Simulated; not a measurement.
# HfW2: the spin part of the Knight shift

Aim: the contact shift that conduction electrons give to the nuclei of HfW2, and how far it is converged.

Program: an electronic-structure code. Level of theory: DFT, PBE, plane-wave PAW, default files (PAW set soft_2), collinear spin, scalar-relativistic. Results are calculated unless marked as measured.

### Step 1. Set-up

Symmetry: Fd-3m, No. 227, cubic system. Conventional cell: a = 7.591 Å, b = 7.591 Å, c = 7.591 Å, α = 90.00°, β = 90.00°, γ = 90.00°. Nearest to W lie 6 W at 2.68 Å and 6 Hf at 3.15 Å. Hf has 12 W at 3.15 Å and 4 Hf at 3.29 Å nearest. Farther neighbours are not listed.

The cell is an entry of the Crystallography Open Database; it need not be the form that is stable at ambient conditions.

### Step 2. Applying a field to the spins

A field acting on the spins alone polarises the electrons at the Fermi level, and through exchange the cores. The spin density that this leaves at a nucleus gives the contact field (2μ₀/3) μB ρ_s, and its ratio to B is the isotropic contact shift K; the spin-dipolar anisotropy is not included. The field, 300 T, is far above laboratory fields so that the moment stands clear of numerical noise; it splits the spins by 35 meV, against a smearing of 70 meV. The net moment comes from states near the Fermi level, so the mesh must be dense.

The input, input.yaml:

```yaml
crystal:
  lattice:
    - [0.0, 3.7955, 3.7955]
    - [3.7955, 0.0, 3.7955]
    - [3.7955, 3.7955, 0.0]
  atoms:
    - { symbol: W, position: [0.125, 0.625, 0.125] }
    - { symbol: W, position: [0.125, 0.125, 0.625] }
    - { symbol: W, position: [0.625, 0.125, 0.125] }
    - { symbol: W, position: [0.125, 0.125, 0.125] }
    - { symbol: Hf, position: [0.75, 0.75, 0.75] }
    - { symbol: Hf, position: [0.5, 0.5, 0.5] }
kpoints:
  mp_grid: { grid: [8, 8, 8] }
scf:
  lower_state_search: "off"
  occupations: { method: fermi_dirac, width: 0.07 }
  convergence: { dr2_threshold: 1.0e-10 }
hamiltonian:
  xc: pbe
output:
  efg: { contact_densities: true, quadrupole_moments_barn: { Hf: 3.365 } }
  forces: false
  dos: { de: 0.02 }
  write_density: true
  write_potential: true
  elf: true
  volumetric_format: npy
magnetization:
  spin_polarized: true
  magnetic_field: 300
```

The run is started by

```sh
$ dft run input.yaml --threads 4 --pin off --max-ram 8192MiB --backend cpu --events-out ev --progress --plain --runs-dir out
```

Numbers of over 12 decimals in the logs are rounded to 6 here.

Log:

```text
[a pick of lines, long numbers rounded; other set-up, energy and force rows are left out]
Functional definition: PBE
Basis set: ecut = 420 eV, 2109 PW (Γ)
Symmetry: 48 space group operations
k-points: 29 of 512
SCF iter   1: F=—  HF=-72996.819030 eV  |F-HF|=—  |Δ(HF+E_count)|=         —  Δρ=8.27e-2 (↑8.26e-2 ↓8.27e-2)  dr2=9.43e1  dr2_m=7.64e-5  M=0.050 μB ∫|m|=0.050 μB  β_m=1.00  ethr=3.10e-3  ⟨swp⟩=5.0  Hψ=13510  notcnv=0  defer=28
preconditioner: auto → Kerker (q_TF=auto, 2.723 Å⁻¹)  [metal: Δε(μ)=0.024 eV  Ē_g=12.204 eV  σ=0.070 eV  W_gap=0.09  n_scr=26 (ndim 8)  ℏωp=27.5 eV  f_vac=0.000  D(μ)=2.87/eV (n_scr^D=14)]
SCF iter   2: F=—  HF=-72986.738857 eV  |F-HF|=—  |Δ(HF+E_count)|=    1.01e1  Δρ=4.30e-2 (↑4.30e-2 ↓4.30e-2)  dr2=2.25e1  dr2_m=8.72e-6  M=0.047 μB ∫|m|=0.047 μB  β_m=0.30  ethr=3.10e-3  ⟨swp⟩=3.0  Hψ=7491  notcnv=0  defer=290
SCF iter   3: F=—  HF=-72975.310253 eV  |F-HF|=—  |Δ(HF+E_count)|=    1.14e1  Δρ=4.24e-2 (↑4.10e-2 ↓4.24e-2)  dr2=3.06e-1  dr2_m=1.68e0  M=8.132 μB ∫|m|=8.132 μB  ethr=3.10e-3  ⟨swp⟩=3.6  Hψ=9457  notcnv=0  defer=308
SCF iter   4: F=—  HF=-72981.428769 eV  |F-HF|=—  |Δ(HF+E_count)|=         —  Δρ=4.02e-2 (↑4.02e-2 ↓3.52e-2)  dr2=4.99e-1  dr2_m=1.32e0  M=1.150 μB ∫|m|=1.165 μB  β_m=0.30  ethr=2.84e-4  ⟨swp⟩=2.9  Hψ=7369  notcnv=0  defer=306
SCF iter   5: F=—  HF=-72982.103819 eV  |F-HF|=—  |Δ(HF+E_count)|=   6.75e-1  Δρ=2.94e-2 (↑2.94e-2 ↓2.60e-2)  dr2=2.24e-1  dr2_m=7.10e-1  M=0.851 μB ∫|m|=0.864 μB  β_m=0.30  ethr=2.84e-4  ⟨swp⟩=2.0  Hψ=6691  notcnv=0  defer=306
SCF iter   6: F=—  HF=-72982.571832 eV  |F-HF|=—  |Δ(HF+E_count)|=   4.68e-1  Δρ=1.98e-2 (↑1.96e-2 ↓1.98e-2)  dr2=6.45e-2  dr2_m=3.80e-1  M=0.642 μB ∫|m|=0.651 μB  β_m=0.30  ethr=2.08e-4  ⟨swp⟩=2.6  Hψ=7432  notcnv=0  defer=307
SCF iter   7: F=—  HF=-72982.765733 eV  |F-HF|=—  |Δ(HF+E_count)|=   1.94e-1  Δρ=1.52e-2 (↑1.52e-2 ↓1.40e-2)  dr2=2.12e-2  dr2_m=2.07e-1  M=0.471 μB ∫|m|=0.479 μB  β_m=0.30  ethr=5.97e-5  ⟨swp⟩=2.1  Hψ=5987  notcnv=0  defer=298
SCF iter   8: F=—  HF=-72982.882358 eV  |F-HF|=—  |Δ(HF+E_count)|=   1.17e-1  Δρ=1.06e-2 (↑1.06e-2 ↓1.04e-2)  dr2=2.81e-3  dr2_m=1.10e-1  M=0.368 μB ∫|m|=0.373 μB  β_m=0.30  ethr=1.96e-5  ⟨swp⟩=2.1  Hψ=7186  notcnv=0  defer=295
SCF iter   9: F=—  HF=-72982.942915 eV  |F-HF|=—  |Δ(HF+E_count)|=   6.06e-2  Δρ=7.78e-3 (↑7.78e-3 ↓7.59e-3)  dr2=1.36e-3  dr2_m=5.88e-2  M=0.293 μB ∫|m|=0.297 μB  β_m=0.65  ethr=2.61e-6  ⟨swp⟩=2.1  Hψ=6791  notcnv=0  defer=292
SCF iter  10: F=—  HF=-72983.018497 eV  |F-HF|=—  |Δ(HF+E_count)|=   7.56e-2  Δρ=4.42e-4 (↑4.42e-4 ↓3.70e-4)  dr2=5.88e-5  dr2_m=1.44e-4  M=0.070 μB ∫|m|=0.070 μB  β_m=0.67  ethr=1.26e-6  ⟨swp⟩=2.2  Hψ=6868  notcnv=0  defer=292
SCF iter  11: F=—  HF=-72983.018582 eV  |F-HF|=—  |Δ(HF+E_count)|=         —  Δρ=3.25e-4 (↑3.20e-4 ↓3.25e-4)  dr2=1.38e-4  dr2_m=6.14e-5  M=0.047 μB ∫|m|=0.047 μB  β_m=0.67  ethr=5.44e-8  ⟨swp⟩=5.9  Hψ=10698  notcnv=0  defer=259
SCF iter  12: F=—  HF=-72983.018601 eV  |F-HF|=—  |Δ(HF+E_count)|=   1.89e-5  Δρ=1.23e-4 (↑1.23e-4 ↓1.00e-4)  dr2=1.01e-5  dr2_m=1.16e-5  M=0.051 μB ∫|m|=0.051 μB  β_m=0.59  ethr=5.44e-8  ⟨swp⟩=2.6  Hψ=7710  notcnv=0  defer=255
SCF iter  13: F=—  HF=-72983.018577 eV  |F-HF|=—  |Δ(HF+E_count)|=   2.44e-5  Δρ=8.65e-5 (↑8.49e-5 ↓8.65e-5)  dr2=5.82e-6  dr2_m=5.50e-6  M=0.052 μB ∫|m|=0.052 μB  β_m=0.66  ethr=9.33e-9  ⟨swp⟩=3.0  Hψ=7312  notcnv=0  defer=255
SCF iter  14: F=—  HF=-72983.018581 eV  |F-HF|=—  |Δ(HF+E_count)|=   3.95e-6  Δρ=2.24e-5 (↑2.20e-5 ↓2.24e-5)  dr2=1.78e-7  dr2_m=4.47e-7  M=0.054 μB ∫|m|=0.054 μB  β_m=0.83  ethr=5.39e-9  ⟨swp⟩=2.0  Hψ=6621  notcnv=0  defer=255
SCF iter  15: F=—  HF=-72983.018581 eV  |F-HF|=—  |Δ(HF+E_count)|=   6.11e-7  Δρ=4.12e-6 (↑3.25e-6 ↓4.12e-6)  dr2=4.74e-9  dr2_m=1.31e-8  M=0.055 μB ∫|m|=0.055 μB  β_m=0.89  ethr=1.64e-10  ⟨swp⟩=2.0  Hψ=6669  notcnv=0  defer=255
SCF iter  16: F=—  HF=-72983.018581 eV  |F-HF|=—  |Δ(HF+E_count)|=   2.14e-8  Δρ=1.02e-6 (↑1.02e-6 ↓9.22e-7)  dr2=1.74e-10  dr2_m=8.73e-10  M=0.055 μB ∫|m|=0.055 μB  β_m=0.95  ethr=4.39e-12  ⟨swp⟩=2.1  Hψ=6763  notcnv=0  defer=255
SCF iter  17: F=—  HF=-72983.018581 eV  |F-HF|=—  |Δ(HF+E_count)|=   2.11e-9  Δρ=3.06e-7 (↑2.24e-7 ↓3.06e-7)  dr2=3.70e-11  dr2_m=6.86e-11  M=0.055 μB ∫|m|=0.055 μB  β_m=0.97  ethr=1.00e-12  ⟨swp⟩=9.6  Hψ=13778  notcnv=0
SCF iter  18: F=-72983.018581 eV  HF=-72983.018581 eV  |F-HF|=0.00e0  |Δ(HF+E_count)|=  1.89e-10  Δρ=6.03e-8 (↑6.03e-8 ↓4.42e-8)  dr2=1.23e-12  dr2_m=2.63e-12  M=0.055 μB ∫|m|=0.055 μB  β_m=0.99  ethr=1.00e-12  ⟨swp⟩=3.1  Hψ=9065  notcnv=0
SCF iter  19: F=-72983.018581 eV  HF=-72983.018581 eV  |F-HF|=2.91e-11  |Δ(HF+E_count)|=  1.46e-11  Δρ=1.01e-8 (↑1.01e-8 ↓6.87e-9)  dr2=5.26e-14  dr2_m=6.77e-14  M=0.055 μB ∫|m|=0.055 μB  ethr=1.00e-12  ⟨swp⟩=1.7  Hψ=8366  notcnv=0
SCF converged after 19 iterations
Magnetization: 0.0551 μB (54.0276 up, 53.9724 down)
Absolute magnetization: 0.0551 μB (∫|ρ↑−ρ↓|, with the PAW one-centre terms)
Per-site moments (μB) at R_I (Å): [(0.0064557, 1.107077), (0.0064557, 1.107077), (0.0064557, 1.107077), (0.0064557, 1.107077), (0.00386822, 1.298163), (0.00386822, 1.298163)]
Free energy (F): -72983.018581 eV
Fermi energy:    20.665340 eV
--- PAW observables at the nuclei: V_zz in 10²¹ V/m², potentials from the cell's mean, atoms counted from 1 ---
  atom   1  W  V_zz =   -13.101200   η = 0.0000   by run symmetry: allowed
            electrostatic potential = -14817.639208 V   contact ρ = 8822158.175301 e/Å³   contact ρ_s (e/Å³): all electrons +0.043279, valence +0.037522
  atom   2  W  V_zz =   -13.101200   η = 0.0000   by run symmetry: allowed
            electrostatic potential = -14817.639208 V   contact ρ = 8822158.175301 e/Å³   contact ρ_s (e/Å³): all electrons +0.043279, valence +0.037522
  atom   3  W  V_zz =   -13.101200   η = 0.0000   by run symmetry: allowed
            electrostatic potential = -14817.639208 V   contact ρ = 8822158.175301 e/Å³   contact ρ_s (e/Å³): all electrons +0.043279, valence +0.037522
  atom   4  W  V_zz =   -13.101200   η = 0.0000   by run symmetry: allowed
            electrostatic potential = -14817.639208 V   contact ρ = 8822158.175301 e/Å³   contact ρ_s (e/Å³): all electrons +0.043279, valence +0.037522
  atom   5  Hf V_zz =    +0.000000   η = 0.0000   by run symmetry: forbidden   C_q = +0.0000 MHz
            electrostatic potential = -14188.291135 V   contact ρ = 7528613.389928 e/Å³   contact ρ_s (e/Å³): all electrons -0.035268, valence -0.034998
  atom   6  Hf V_zz =    +0.000000   η = 0.0000   by run symmetry: forbidden   C_q = +0.0000 MHz
            electrostatic potential = -14188.291135 V   contact ρ = 7528613.389928 e/Å³   contact ρ_s (e/Å³): all electrons -0.035268, valence -0.034998
--- Band table (eV; the first three rows and the last of 58) ---
  k-point 0 ↑: bands = ["-52.8158", "-52.6616", "-52.6616", "-52.6616", "-40.8260", "-40.8016", "-18.1519", "-17.4196", "-17.4196", "-17.4196", "-17.1915", "-17.1915", "-16.6076", "-16.6076", "-16.6076", "-16.4017", "-16.4017", "-16.4017", "-9.5475", "-9.5475", "-9.5475", "-9.3780", "-9.3780", "-9.3780", "9.1947", "9.2061", "9.2061", "9.2061", "9.2107", "9.2107", "9.2107", "9.2255", "9.2255", "9.2255", "9.2290", "9.2 [...]
  k-point 1 ↑: bands = ["-52.8115", "-52.6661", "-52.6616", "-52.6616", "-40.8254", "-40.8023", "-18.1138", "-17.4085", "-17.4019", "-17.4019", "-17.1827", "-17.1827", "-16.6296", "-16.6296", "-16.6076", "-16.4601", "-16.4095", "-16.4095", "-9.5481", "-9.5481", "-9.5434", "-9.3837", "-9.3767", "-9.3767", "9.1955", "9.2053", "9.2053", "9.2059", "9.2110", "9.2125", "9.2125", "9.2239", "9.2239", "9.2251", "9.2285", "9.2 [...]
  k-point 2 ↑: bands = ["-52.7998", "-52.6780", "-52.6616", "-52.6616", "-40.8235", "-40.8041", "-18.0158", "-17.3670", "-17.3614", "-17.3614", "-17.1476", "-17.1476", "-16.6985", "-16.6985", "-16.6218", "-16.6075", "-16.4239", "-16.4239", "-9.5496", "-9.5496", "-9.5378", "-9.3932", "-9.3738", "-9.3738", "9.1974", "9.2053", "9.2053", "9.2054", "9.2116", "9.2151", "9.2151", "9.2213", "9.2213", "9.2238", "9.2275", "9.2 [...]
  k-point 28 ↓: bands = ["-52.7013", "-52.7013", "-52.6238", "-52.6238", "-40.7778", "-40.7778", "-17.4889", "-17.4889", "-17.1692", "-17.1692", "-16.9526", "-16.9526", "-16.9383", "-16.9383", "-16.6928", "-16.6928", "-16.5077", "-16.5077", "-9.5347", "-9.5347", "-9.4253", "-9.4253", "-9.3197", "-9.3197", "9.2393", "9.2393", "9.2455", "9.2455", "9.2463", "9.2463", "9.2534", "9.2534", "9.2548", "9.2548", "9.2607", "9. [...]
```

Run time: 19 s. Hardware: 4 threads of Arm Neoverse V1, shared host; peak memory 0.81 GiB.

The moment is 0.0551 μB a cell, a spin susceptibility of 17.1 × 10⁻⁶ emu per mole of atoms. With 7.769 T for 1 e/Å³:

```tsv
site	nucleus	contact shift (ppm)	from valence states	rest (mostly cores)
W	183W	1120	972	149
Hf	177Hf	-913	-906	-7.0
```

The split depends on the files: semicore shells that they treat as valence count in the first part.

### Step 3. Is the response linear?

The shift is a ratio that holds only while the moment grows in step with the field, so the field is doubled.

Edit input.yaml of step 2 so:

```diff
@@ -23,9 +23,4 @@
   forces: false
-  dos: { de: 0.02 }
-  write_density: true
-  write_potential: true
-  elf: true
-  volumetric_format: npy
 magnetization:
   spin_polarized: true
-  magnetic_field: 300
+  magnetic_field: 600
```

Log:

```text
[a pick of lines, long numbers rounded; other set-up, energy and force rows are left out]
[...]
Basis set: ecut = 420 eV, 2109 PW (Γ)
[... 1 set-up line as in the run before ...]
k-points: 29 of 512
[...]
SCF converged after 19 iterations
Magnetization: 0.1094 μB (54.0547 up, 53.9453 down)
Absolute magnetization: 0.1094 μB (∫|ρ↑−ρ↓|, with the PAW one-centre terms)
Per-site moments (μB) at R_I (Å): [(0.012839, 1.107077), (0.012839, 1.107077), (0.012839, 1.107077), (0.012839, 1.107077), (0.00764295, 1.298163), (0.00764295, 1.298163)]
Free energy (F): -72983.020011 eV
Fermi energy:    20.667476 eV
[...]
atom   1  W  V_zz =   -13.071690   η = 0.0000   by run symmetry: allowed
[...]
atom   2  W  V_zz =   -13.071690   η = 0.0000   by run symmetry: allowed
[...]
atom   3  W  V_zz =   -13.071690   η = 0.0000   by run symmetry: allowed
[...]
atom   4  W  V_zz =   -13.071690   η = 0.0000   by run symmetry: allowed
[...]
atom   5  Hf V_zz =    +0.000000   η = 0.0000   by run symmetry: forbidden   C_q = +0.0000 MHz
[...]
atom   6  Hf V_zz =    +0.000000   η = 0.0000   by run symmetry: forbidden   C_q = +0.0000 MHz
[...]
```

The job ended after 16 s (4 threads; peak memory 0.73 GiB; 61 s of CPU time).

The moment goes from 0.0551 to 0.109 μB, a factor of 1.98, and the shift of W from 1120 to 1110 ppm. The response is linear on all sites, to 3 % of the larger of shift and valence part or 3 ppm; the largest move is -12 ppm, on W.

### Step 4. How settled the numbers are

Each row names what differs in the settings from the first run, the PAW files staying the same unless named (PBE, default files (PAW set soft_2), mesh 8×8×8, fermi dirac smearing of 0.07 eV, cutoff 420 eV, 300 T). Shifts in ppm; times on 4 threads of Arm Neoverse V1, shared host.

```tsv
run	time	χ_s (10⁻⁶ emu/mol)	W	Hf
first run	19 s	17.1	1120	-913
fermi dirac 0.05 eV	16 s	18.1	1180	-975
fermi dirac 0.1 eV	16 s	16.4	1090	-812
mesh 10×10×10	25 s	15.0	1360	-748
```

### Step 5. Outcome

- 183W contact shift: 1120 ppm
- 177Hf contact shift: -913 ppm
- spin susceptibility: 17.1 × 10⁻⁶ emu per mole of atoms

The spin part of the Knight shift is 1120 ppm on W and -913 ppm on Hf in the first run. For its size, with shifts under 60 ppm counted as 60, Hf moves most with the settings. Widening the smearing to 0.1 eV changes the shift of Hf by +101 ppm. The finer mesh 10×10×10 changes the shift of Hf by +165 ppm; at least one site moves by over 5 %, so the first run is not converged in the mesh. Narrowing the smearing to 0.05 eV on the same mesh changes the shift of Hf by -61 ppm; a narrower smearing also needs a finer mesh, so this mixes a real change with noise. Over the rows of this table on the first cell the shift spans 1090 to 1360 ppm on W and -975 to -748 ppm on Hf. 1 further run of this session (failed, refused or on trial settings) is not shown. The orbital shift is left out; on d- and f-block metals such as W and Hf it can be large. Spin-orbit coupling is missing.

[Logs are printed without paths, hosts, clocks, repeated set-up lines and the standing remarks that a program may print on its own settings, such as how far it seeks lower states.]

[Hosts, paths, dates, database ids (printed as entryN), source tags and the programs' standing remarks are cut or masked in the printed files.]
